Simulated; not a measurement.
# Bands by layer and vacuum level of monolayer T-TiS2, part 2 of 3

Wanted: the bands by layer, the work function or ionisation potential, and valence spectra of monolayer T-TiS2.

DFT, PBEsol, plane-wave PAW, default files, scalar-relativistic.

So far, gap on the k-mesh (eV): step 3 (relaxing the atoms) 0.0578.

### 4. Bands by layer

The main run: bands along the zone's path, the projected DOS and the planar potential.

Contents of input.yaml:

```yaml
crystal:
  lattice:
    - [3.4120000002, 0.0, 0.0]
    - [-1.7060000001, 2.9548786779, 0.0]
    - [0.0, 0.0, 17.8475]
  atoms:
    - { symbol: S, position: [0.3333333333, 0.6666666667, 0.5779361553] }
    - { symbol: Ti, position: [0.0, 0.0, 0.5] }
    - { symbol: S, position: [0.6666666667, 0.3333333333, 0.4220638447] }
kpoints:
  mp_grid: { grid: [12, 12, 1] }
scf:
  occupations: { method: fermi_dirac, width: 0.02 }
  n_extra_bands: 8
hamiltonian:
  xc: pbesol
  pseudopotentials: { kind: paw }
output:
  forces: true
  write_potential: true
  volumetric_format: []
  efg: { contact_densities: true }
  dos:
    projected: true
    de: 0.05
    e_range: [-30, 12]
    method: { smearing: { sigma: 0.12, scheme: gaussian } }
  eigenstates:
    kpoints:
      - [0.33333333, 0.33333333, 0.0]
      - [0.31666667, 0.31666667, 0.0]
      - [0.3, 0.3, 0.0]
      - [0.28333333, 0.28333333, 0.0]
      - [0.26666667, 0.26666667, 0.0]
      - [0.25, 0.25, 0.0]
      # [... 40 more points ...]
      - [0.36666667, 0.26666667, 0.0]
      - [0.35, 0.3, 0.0]
    e_range: [-8.0, 6.0]
    unfold:
      supercell_matrix: [[1, 0, 0], [0, 1, 0], [0, 0, 1]]
      layers:
        axis: 3
        edges: [0.197943, 0.441548, 0.466382, 0.533618, 0.558452, 0.802057]
```

Started as:

```
$ dft run input.yaml --threads 4 --pin off --max-ram 10240MiB --backend cpu --events-out ev --progress --plain --runs-dir out
```

Numbers of over 12 decimals in the logs are rounded to 6 here.

Output:

```text
[...]
Crystal: 3 atoms, lattice volume = 179.939 Å³
Basis set: ecut = 420 eV, 3551 PW (Γ), exchange–correlation on 48×48×240 points (8 copies of the dense FFT grid, shifted against one another)
Bands: 20, of which v1, the nominal top of the filled ones, is band 12 counted from 1 (11 counted from 0)
Symmetry: 12 space group operations
[...]
k-points: 19 of 144
[...]
SCF iter   1: F=—  HF=-4247.667341 eV  |F-HF|=—  |Δ(HF+E_count)|=         —  Δρ=2.61e-3  dr2=1.20e-2  ethr=1.77e-3  ⟨swp⟩=8.9  Hψ=2558  notcnv=0  defer=2
[...]
SCF iter   7: F=-4247.665606 eV  HF=-4247.665606 eV  |F-HF|=2.79e-8  |Δ(HF+E_count)|=   2.58e-7  Δρ=2.09e-6  dr2=8.83e-9  ethr=4.17e-10  ⟨swp⟩=18.2  Hψ=3172  notcnv=0
SCF 1 converged in 7 iterations: F = -4247.665606 eV  dr2 = 8.83e-9
[...]
SCF converged after 7 iterations
Free energy (F): -4247.665606 eV
[...]
Internal energy: -4247.664912 eV  (E = F + TS)
E sigma→0 (E₀):  -4247.665259 eV
Entropy (-TS):   -0.000694 eV (-0.231 meV/atom)
Fermi energy:    -1.448699 eV
[...]
--- Forces (eV/Å), atoms counted from 1 ---
  atom   1  S      0.00000000    -0.00000000     0.06168373
  atom   2  Ti     0.00000000     0.00000000     0.00000000
  atom   3  S     -0.00000000     0.00000000    -0.06168373
  max |Σ_I F_I| component: 8.21e-31 eV/Å
[...]
atom   1  S  V_zz =    -2.230783   η = 0.0000   by run symmetry: allowed
            electrostatic potential = -1624.046404 V   contact ρ = 19702.336232 e/Å³
  atom   2  Ti V_zz =    -1.926121   η = 0.0000   by run symmetry: allowed
            electrostatic potential = -2515.166375 V   contact ρ = 56640.289646 e/Å³
  atom   3  S  V_zz =    -2.230783   η = 0.0000   by run symmetry: allowed
            electrostatic potential = -1624.046404 V   contact ρ = 19702.336232 e/Å³
--- Band table (eV; the first three rows and the last of 19) ---
  k-point 0: bands = [... 8 lower, -4.3819, -2.8396, -1.4759, -1.4759, -1.0863, -1.0863, -0.3454, 2.2729, ... 4 higher]
  k-point 1: bands = [... 8 lower, -4.3496, -2.6346, -2.1973, -1.8990, -0.8933, -0.6774, -0.1900, 1.9523, ... 4 higher]
  k-point 2: bands = [... 8 lower, -4.2715, -3.3263, -2.3958, -2.3746, -0.9443, -0.2432, 0.0769, 1.5019, ... 4 higher]
  k-point 18: bands = [... 8 lower, -5.5906, -4.1284, -3.8701, -3.8701, -0.4439, 0.1441, 0.1441, 1.8061, ... 4 higher]
```

The job ended after 9.9 s (4 threads of Intel Xeon at 2.70GHz, shared host; peak memory 0.55 GiB; 20 s of CPU time).

Numbers from this step:

* free energy: -4247.6656 eV
* energy at zero smearing: -4247.6653 eV
* smearing term TS: 6.94e-4 eV
* Fermi energy: -1.449 eV
* gap on the k-mesh: 0.06963 eV
* zero of energy: valence-band maximum
* share of occupied states in no projected shell: 0.0097 of the occupied states in the window
* ionisation potential, upper face: 5.792 eV
* upper vacuum level less the lowest empty level (Kohn–Sham affinity): 5.723 eV
* ionisation potential, lower face: 5.792 eV

A(k,E), total over k along the path and E. Zero: valence-band maximum.

Ten even steps from '0' (0.02 eV⁻¹) to '9' (3.20 eV⁻¹), each cell a mean:
```
543323576431112444431100123445
112233211100000122110000001111
222223321100000112233333222222
777765555432113456665555567777
455554455665456542211122222444
111122334468886443321111133211
000000011125962112233333310000
000000111256355321111111000000
000012345873226776421111000000
001233234433333423467554411000
234322444111111131112445675432
986556542212221234333333346789
345885444457776435545666777543
124324533431113432453211112431
753346675210001246654333333357
776653212333333322243222222467
111100000011111000002321223311
000000000000000000000123321000
000000000000000000000000000000
000000000000000000000000000000
000000000000000000000000000000
000000000000000000000000000000
```
Columns: k along the path (Å⁻¹) from 0 to 2.90; rows upwards: E (eV) from -7.67 to 3.27.

A(k,E), top over k along the path and E. Zero: valence-band maximum.

Ten even steps from '0' (0.01 eV⁻¹) to '9' (0.94 eV⁻¹), each cell a mean:
```
221111344321012322210000012222
000111110000000011000000000000
000000110000000001100000000000
211122222211011222211000000112
011111222332223221000000000110
000001111123332211110000011000
000000000014851111111111100000
000000111246355321100000000000
000012445772126776521111000000
001243234423332423477655411000
234322334100000131112455675432
986455442111111134222233346789
445775332234443224534555567544
134324422221011222343111112431
753345553100000135544444333357
766652112332223321233222222466
111100000001111000002321223311
000000000000000000000123221000
000000000000000000000000000000
000000000000000000000000000000
000000000000000000000000000000
000000000000000000000000000000
```
Columns: k along the path (Å⁻¹) from 0 to 2.90; rows upwards: E (eV) from -7.67 to 3.27.

A(k,E), middle over k along the path and E. Zero: valence-band maximum.

Ten even steps from '0' (0.01 eV⁻¹) to '9' (1.86 eV⁻¹), each cell a mean:
```
543323465421012334431100123445
112222211100000112111100111111
332233321100000012234444433333
999986554321112356777888899999
666555555554345542222222223456
111123334467876443221111133211
000000000113431111223333210000
000000000122122100000000000000
000000111221012221100000000000
000010011111111111122111100000
111100111000000010001111222111
432222211111111112111111112334
112332122345554322223333333211
001112212221112221121100000110
211112343100000124321110011112
222221111222222211121000000122
000000000001110000001100011100
000000000000000000000001100000
000000000000000000000000000000
000000000000000000000000000000
000000000000000000000000000000
000000000000000000000000000000
```
Columns: k along the path (Å⁻¹) from 0 to 2.90; rows upwards: E (eV) from -7.67 to 3.27.

Peaks of A(k,E) at the labelled points: for each region the eleven nearest the zero at most, each over 6 % of that point's highest, and the highest may be left out; weight and spread sum the levels within three half widths or 0.3 eV, so near peaks share levels. Peaks of the spectral function, the first 40 of 54 rows:

```csv
point,weight on,E (eV),A (1/eV),weight near the peak,rms spread of levels (eV)
K,total,-4.23,4.313,3,0.074
K,total,-2.41,3.884,3,0.122
K,total,1.05,1.976,3,0.277
K,total,1.61,3.404,3,0.277
K,total,3.29,3.248,2,0
K,top,-4.23,1.231,0.866,0.077
K,top,-2.43,1.108,0.915,0.128
K,top,1.07,0.102,0.199,0.238
K,top,1.63,0.268,0.199,0.238
K,top,3.29,0.433,0.268,0
K,middle,-4.25,0.87,0.576,0.063
K,middle,-2.39,1.09,0.705,0.069
K,middle,1.05,1.404,2.187,0.276
K,middle,1.61,2.489,2.187,0.276
K,middle,3.29,1.944,1.194,0
Γ,total,-4.65,1.653,1,0
Γ,total,-2.91,3.262,2,0
Γ,total,-1.35,1.772,1,0
Γ,total,0.03,3.983,4,0.195
Γ,total,0.37,4.026,4,0.195
Γ,total,1.13,1.951,1,0
Γ,top,-4.65,0.413,0.252,0
Γ,top,-2.91,0.565,0.342,0
Γ,top,-1.35,0.515,0.299,0
Γ,top,0.01,1.241,0.836,0.121
Γ,top,1.13,0.308,0.157,0
Γ,middle,-4.65,0.625,0.377,0
Γ,middle,-2.91,1.425,0.881,0
Γ,middle,-1.35,0.319,0.159,0
Γ,middle,0.39,2.407,1.559,0.099
Γ,middle,1.13,0.9,0.454,0
M,total,-5.31,1.666,1,0
M,total,-4.11,1.74,1,0
M,total,-2.83,3.295,2,0.027
M,total,-1.91,2.05,2,0.224
M,total,-1.47,1.987,2,0.224
M,total,0.07,1.717,1,0
M,total,1.47,2.041,2,0.186
M,total,1.81,2.033,2,0.186
M,top,-5.31,0.469,0.281,0
```

The DOS has structure finer than the step of the table below, so its rows give means over 1 eV, whole bins alone (the curve runs from -15.4 to 5.80 eV). Peaks (eV: height): total -12.0: 7.05, -4.1: 5.69, -2.8: 8.57, 1.5: 7.07; S 3p -4.1: 4.43, -2.8: 5.39, -1.8: 3.43, -1.4: 2.54; Ti 3d -2.8: 2.94, 0.7: 2.51, 1.5: 5.81, 3.0: 2.38; S 3s -12.0: 6.21; Ti 4s -13.4: 0.262, -13.1: 0.270, -12.7: 0.265, -12.4: 0.202.

* holds the states left over by the projection beside any projected weight of its own. The DOS by E, zero at the valence-band maximum; means over each step; values in states/eV/cell:

```csv
E (eV),total,S 3p,Ti 3d,S 3s,Ti 4s,Ti 4p*
-14,0.0739,0.00108,7.5e-5,0.0418,0.0307,8.1e-5
-13,0.774,0.0204,0.00650,0.518,0.224,0.00448
-12,3.15,0.0411,0.237,2.76,0.0853,0.0215
-11,4.1e-5,0,0,3.7e-5,0,0
-10,0,0,0,0,0,0
-9,0,0,0,0,0,0
-8,0,0,0,0,0,0
-7,0,0,0,0,0,0
-6,0.00164,0.00107,3.1e-4,1.6e-5,2.3e-4,1.6e-5
-5,1.03,0.690,0.195,0.0248,0.103,0.0137
-4,2.97,2.19,0.533,0.0912,0.0951,0.0592
-3,3.81,2.50,1.17,0.0523,0.0289,0.0553
-2,2.44,1.95,0.365,0.0597,0.0189,0.0453
-1,1.66,1.43,0.194,0.0144,0.00307,0.0250
0,0.850,0.202,0.606,0.0130,0.00809,0.0214
1,2.79,0.539,2.18,0.00990,0.0110,0.0495
2,2.45,0.379,2.02,0.00224,0.0320,0.0222
3,2.26,0.791,1.26,0.0741,0.00152,0.126
4,1.74,0.624,0.957,0.0842,0.00751,0.0689
5,0.0890,0.00154,9.5e-4,0.00566,0.00999,0.0709
```

Sums over each group's atoms; a table of it gives point samples, which can step over narrow peaks. Table of DOS of the group by E, zero at the valence-band maximum; values in states/eV:

```csv
E (eV),layer 1: S 3p,layer 3: S 3p,layer 2: Ti 3d,layer 1: S 3s,layer 3: S 3s,layer 2: Ti 4s
-15,0,0,0,0,0,0
-14,0,0,0,5.0e-5,5.0e-5,7.7e-5
-13,0.00937,0.00937,0.00352,0.232,0.232,0.216
-12,0.0337,0.0337,0.529,2.77,2.77,0.0767
-11,0,0,0,0,0,0
-10,0,0,0,0,0,0
-9,0,0,0,0,0,0
-8,0,0,0,0,0,0
-7,0,0,0,0,0,0
-6,0,0,0,0,0,0
-5,0.299,0.299,0.167,0.00807,0.00807,0.104
-4,1.41,1.41,0.615,0.0631,0.0631,0.112
-3,1.57,1.57,1.52,0.0361,0.0361,0.0412
-2,1.00,1.00,0.267,0.0227,0.0227,0.0156
-1,0.960,0.960,0.205,0.00475,0.00475,4.8e-4
0,0.0727,0.0727,0.320,0.00518,0.00518,0.00552
1,0.163,0.163,1.30,0.00167,0.00167,0.00983
2,0.0880,0.0880,0.980,7.0e-4,7.0e-4,0.0233
3,0.537,0.537,1.91,0.0632,0.0632,0.00309
4,0.281,0.281,0.988,0.0589,0.0589,0.0167
5,4.5e-5,4.5e-5,5.7e-5,2.3e-4,2.3e-4,7.5e-4
```

This run's widths, added to any smearing of the DOS itself: Gaussian 0.45 eV, Lorentzian 0.2 eV plus 0.08 an eV of depth. Table of intensity by binding energy, zero at the valence-band maximum; values in % of the maximum within 13 eV:

```csv
binding energy (eV),21.2 eV,150 eV,1486.7 eV,5950 eV,9251.7 eV
-1.0,1.64,1.72,1.29,0.601,0.517
-0.5,2.77,2.86,1.94,0.823,0.686
0.0,7.45,7.52,4.32,1.57,1.24
0.5,16.7,16.7,11.0,3.56,2.62
1.0,39.9,39.6,27.9,8.72,6.26
1.5,54.6,54.5,37.9,12.6,9.34
2.0,58.0,58.2,39.5,13.8,10.6
2.5,80.4,80.7,47.0,16.3,12.6
3.0,92.7,92.6,50.7,16.8,12.8
3.5,56.0,56.4,34.6,12.8,10.1
4.0,61.6,62.5,42.9,17.1,13.9
4.5,48.0,48.7,33.6,13.8,11.4
5.0,25.1,25.6,18.1,8.07,6.91
5.5,11.0,11.5,8.50,4.11,3.61
6.0,4.69,5.11,4.29,2.42,2.20
6.5,2.68,3.15,3.13,2.06,1.93
7.0,1.80,2.36,2.82,2.09,2.01
7.5,1.31,1.99,2.86,2.33,2.27
8.0,1.01,1.85,3.16,2.76,2.71
8.5,0.803,1.89,3.75,3.43,3.39
9.0,0.656,2.10,4.74,4.48,4.45
9.5,0.547,2.58,6.42,6.21,6.18
10.0,0.463,3.53,9.43,9.26,9.24
10.5,0.398,5.53,15.5,15.3,15.3
11.0,-,10.3,29.6,29.5,29.4
11.5,-,21.6,63.1,63.0,62.9
12.0,-,33.6,98.9,98.9,98.9
12.5,-,27.2,81.4,81.6,81.7
13.0,-,16.1,49.5,49.9,50.0
13.5,-,9.39,29.1,29.5,29.6
14.0,-,5.34,16.4,16.6,16.6
14.5,-,3.21,9.63,9.68,9.71
15.0,-,2.14,6.27,6.28,6.29
```

Maxima picked by a test of local sharpness, so broad peaks and shoulders can be missing; peaks within 0.45 eV of a curve's cut are left out. Valence peaks, by row:

```csv
photon energy (eV),binding energy (eV),height (% of the maximum within 13 eV),main shell,its share (%)
21.2,4.073,62.42,S 3p,65.5
21.2,2.823,100,S 3p,52.35
21.2,1.823,58.67,S 3p,72.14
150,12.07,33.89,S 3s,82.44
150,4.073,63.3,S 3p,63.21
150,2.823,100,S 3p,51.22
150,1.823,58.79,S 3p,70.46
1487,12.07,100,S 3s,97.46
1487,4.073,43.57,S 3p,76.12
1487,2.823,54.58,S 3p,77.8
1487,1.773,40.79,S 3p,84.6
5950,12.07,100,S 3s,98.11
5950,4.073,17.34,S 3p,53.31
5950,2.773,18.14,S 3p,65.06
9252,12.07,100,S 3s,98.05
9252,4.073,14.15,S 3p,42.88
9252,2.773,13.8,S 3p,56.13
```

From the valence-band maximum. Table of planar mean, electrostatic potential by z:

```csv
z (Å),"planar mean, electrostatic potential (eV)"
0.0,5.79
0.5,5.79
1.0,5.79
1.5,5.79
2.0,5.79
2.5,5.79
3.0,5.79
3.5,5.79
4.0,5.79
4.5,5.79
5.0,5.78
5.5,5.72
6.0,5.44
6.5,4.06
7.0,-1.90
7.5,-6.27
8.0,-6.64
8.5,-7.60
9.0,-9.16
9.5,-6.77
10.0,-6.83
10.5,-5.56
11.0,0.538
11.5,4.73
12.0,5.58
12.5,5.75
13.0,5.78
13.5,5.79
14.0,5.79
14.5,5.79
15.0,5.79
15.5,5.79
16.0,5.79
16.5,5.79
17.0,5.79
17.5,5.79
```

Shapes are the site's partial DOS without matrix elements, which overweights lines from ligand s bands. Table of intensity by emission energy less the core level's binding energy, zero at the valence-band maximum; read off at these points; values in % of the unpolarised maximum:

```csv
emission energy less the core level's binding energy (eV),S K-beta,"S K-beta, E along x","S K-beta, E along y","S K-beta, E along z","S L2,3",Ti L-alpha
-15.0,0.504,0.485,0.485,0.543,4.97,0.617
-14.0,0.753,0.691,0.691,0.875,13.6,1.26
-13.0,1.28,1.15,1.15,1.53,44.7,4.00
-12.0,1.61,1.47,1.47,1.88,99.0,10.8
-11.0,1.26,1.22,1.22,1.34,25.9,3.63
-10.0,1.34,1.36,1.36,1.31,7.58,1.39
-9.0,1.77,1.83,1.83,1.65,3.55,1.02
-8.0,2.64,2.77,2.77,2.37,2.07,1.12
-7.0,4.58,4.92,4.92,3.89,1.40,1.70
-6.0,10.9,12.2,12.2,8.19,1.15,4.08
-5.0,38.6,43.9,43.9,28.2,2.37,20.1
-4.0,79.5,82.0,82.0,74.5,5.89,46.2
-3.0,96.3,95.9,95.9,97.1,4.17,93.2
-2.8,99.9,101,101,98.3,4.78,99.5
-2.0,87.0,82.1,82.1,96.8,3.83,39.7
-1.0,62.3,51.2,51.2,84.5,1.27,19.9
0.0,14.9,13.9,13.9,16.8,0.453,7.51
1.0,5.00,4.67,4.67,5.66,0.252,1.38
```

Window up to 5.8 eV. Shell moments, by row:

```csv
element,shell,occupied states an atom,centre of occupied part (eV),rms width of occupied part (eV),centre up to the window's top (eV),rms width up to the window's top (eV)
S,3s,1.783,-11.59,2.323,-10.82,4.007
S,3p,4.446,-2.899,1.446,-1.727,2.623
Ti,4s,0.5895,-9.154,4.403,-7.641,5.772
Ti,4p*,0.2269,-3.989,3.158,2.039,4.259
Ti,3d,2.754,-3.787,2.77,0.3195,3.117
```

Shapes are the site's partial DOS without matrix elements, which overweights lines from ligand s bands. Emission peaks, by row:

```csv
line,energy (eV),height (%)
S K-beta,-3.973,79.54
S K-beta,-2.773,100
"S K-beta, E along x",-4.073,82.19
"S K-beta, E along x",-2.773,100.9
"S K-beta, E along y",-4.073,82.19
"S K-beta, E along y",-2.773,100.9
"S K-beta, E along z",-2.873,98.49
"S K-beta, E along z",-1.773,98.21
"S L2,3",-12.07,100
"S L2,3",-4.073,5.934
"S L2,3",-2.573,5.006
Ti L-alpha,-12.02,10.82
Ti L-alpha,-4.023,46.23
Ti L-alpha,-2.823,100
```

The spectra weight each projected shell by its atomic cross section (Dirac–Hartree–Slater) and angular factor, for unpolarised light with the analyser at 60° from the beam. Broadening, on top of any smearing of the DOS itself: a Gaussian of 0.45 eV and a Lorentzian of 0.2 eV plus 0.08 times the binding energy (full widths), Fermi edge at 77 K. Each atom is damped by exp[−depth/(λ cos θ)], θ = 60° from the normal, λ from the universal curve. Curves are cut 10 eV under the photon energy, above any shell that the free atom's threshold puts out of reach, or at the lower edge of the window: 10.9 eV at 21.2 eV, 15.4 eV at 150 eV, 15.4 eV at 1486.7 eV, 15.4 eV at 5950 eV and 15.4 eV at 9251.7 eV. A star in tables and legends marks shells that hold the states left over by the projection (1.0 % of the filled ones), a stand-in for orbitals that the files don't project on. Dipole terms alone, which is rough above 3 keV; no background, satellites or final-state effects.

Share of each shell in the spectrum's area (%), by photon energy:

```csv
shell,21.2 eV,150 eV,1486.7 eV,5950 eV,9251.7 eV
S 3s,0.0,18.8,57.8,81.4,85.4
S 3p,63.0,49.0,35.9,14.0,9.6
Ti 4s,0.1,0.5,2.2,4.0,4.6
Ti 3d,36.8,31.6,3.9,0.5,0.2
```

Cross sections used, in Mb an electron:

```csv
shell,21.2 eV,150 eV,1486.7 eV,5950 eV,9251.7 eV
S 3s,-,0.067,9.8e-4,3.4e-5,1.0e-5
S 3p,1.1,0.071,2.5e-4,2.5e-6,5.0e-7
Ti 4s,0.081,0.013,2.3e-4,1.0e-5,3.3e-6
Ti 3d,2.5,0.16,9.2e-5,3.0e-7,4.2e-8
```

Regions along c: top from 10.0 to 14.3 Å, middle from 8.3 to 9.5 Å.

States with weight above 0.08 nearest the zero at K of the zone, within the window kept, -5.3 to 3.3 eV (levels that the program groups as degenerate share a row):

```csv
E (eV),"weight, total","weight, top","weight, middle"
-4.27,2.00,0.54,0.46
-4.12,1.00,0.33,0.12
-2.65,1.00,0.39,0.06
-2.39,2.00,0.53,0.65
1.03,1.00,0.04,0.71
1.62,2.00,0.16,1.47
3.28,2.00,0.27,1.19
```

States with weight above 0.08 nearest the zero at Γ of the zone, within the window kept, -5.3 to 3.3 eV (levels that the program groups as degenerate share a row):

```csv
E (eV),"weight, total","weight, top","weight, middle"
-4.65,1.00,0.25,0.38
-2.91,2.00,0.34,0.88
-1.36,1.00,0.30,0.16
0.00,2.00,0.75,0.11
0.39,2.00,0.09,1.45
1.13,1.00,0.16,0.45
```

States with weight above 0.08 nearest the zero at M of the zone, within the window kept, -5.3 to 3.3 eV (levels that the program groups as degenerate share a row):

```csv
E (eV),"weight, total","weight, top","weight, middle"
-5.32,1.00,0.28,0.21
-4.11,1.00,0.34,0.14
-2.86,1.00,0.25,0.36
-2.80,1.00,0.23,0.29
-1.91,1.00,0.32,0.21
-1.47,1.00,0.33,0.12
0.07,1.00,0.15,0.50
1.45,1.00,0.01,0.91
1.82,1.00,0.03,0.81
```

The largest force component on a free atom is 0.062 eV/Å. The relaxation held a dispersion term that this run leaves out, so the two needn't agree; the term doesn't enter the levels.

[end of part 2 of 3]

[Logs are printed without paths, hosts, clocks, repeated set-up lines and the standing remarks that a program may print on its own settings, such as how far it seeks lower states.]

[Hosts, paths, dates, database ids (printed as entryN), source tags and the programs' standing remarks are cut or masked in the printed files.]

[Maps of the electrostatic potential energy from the program leave out the sawtooth potential of an applied field or a dipole correction, so their vacuum need not be flat; work functions include it.]
